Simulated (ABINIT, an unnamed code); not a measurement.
Two runs on PtSe2 (P-3m1).

It takes space group P-3m1 (No. 164, trigonal). The conventional cell has a = 3.717 Å, b = 3.717 Å, c = 5.820 Å, α = 90.00°, β = 90.00°, γ = 120.00°. Nearest to Pt lie 6 Se at 2.52 Å. Nearest to Se lie 3 Pt at 2.52 Å. Farther neighbours and most contacts between anions are not listed.

```
Pt Se
1.0
     3.71731    0.00000    0.00000
    -1.85865    3.21928    0.00000
     0.00000    0.00000    5.82007
Pt Se
1 2
Direct
  0.00000 0.00000 0.00000
  0.66667 0.33333 0.77461
  0.33333 0.66667 0.22539
```

The cell and positions are those that the Materials Project relaxed with its own functionals (PBE, PBE+U or r2SCAN), kept fixed. Spin-orbit coupling is left out unless a run names it.

The first (ABINIT, G0W0 on PBE, norm-conserving files, 3×3×2 mesh, 215 bands, screening to 176.9 eV, Godby-Needs plasmon pole) moved the gap on the mesh from 0.74 eV to 1.55 eV.

Question: What gap does the second give (unnamed code, G0W0 on PBE, norm-conserving files, 3×3×2 mesh, 215 bands, screening to 176.87 eV, contour deformation)?

1.51 eV, that is −0.03 eV from the first. The starting gaps already differ by +0.03 eV, and the corrections by −0.06 eV.

In the G0W0 run levels were corrected at 3 k points alone, so a gap called «on the mesh» is the least over those, and an edge elsewhere would be missed.

A denser mesh or path gives a starting gap of 0.60 eV: the GW mesh misses a band edge, so its gaps are not the fundamental one.

Measured cost of this study's runs, whether or not they are used above (PBE, PtSe2, 3 atoms), on shared hosts:

| program | run | k-mesh | cutoff | bands | empty bands | screening cutoff | frequencies | hardware | wall time |
| --- | --- | --- | --- | --- | --- | --- | --- | --- | --- |
| unnamed code | G0W0 | 3×3×2 | 1306.2 eV | – | 182 | 176.9 eV | contour deformation | 8 threads of Arm Neoverse V2 | 14 s |

Each time is that of one step. Some steps read the files of earlier runs, which need not all be listed here.

[Paths, hosts, dates, memory and timing lines, banners, echoed tables and standing remarks are left out of the program output.]

[Logs are printed without paths, hosts, clocks, repeated set-up lines and the standing remarks that a program may print on its own settings, such as how far it seeks lower states.]

[Runs of the session that timed out or met a known fault of the program may be left out.]

[Hosts, paths, dates, database ids (printed as entryN), source tags and the programs' standing remarks are cut or masked in the printed files.]

[G0W0 gaps are taken among the corrected bands and points alone; a level outside them can change the order at an edge.]

[Where the unnamed code stands beside ABINIT at settings called matched, ABINIT's density can come from a denser mesh and the files from another edition; pairs whose starting gaps differed by over 0.03 eV were left out, so agreement reads better than it is.]
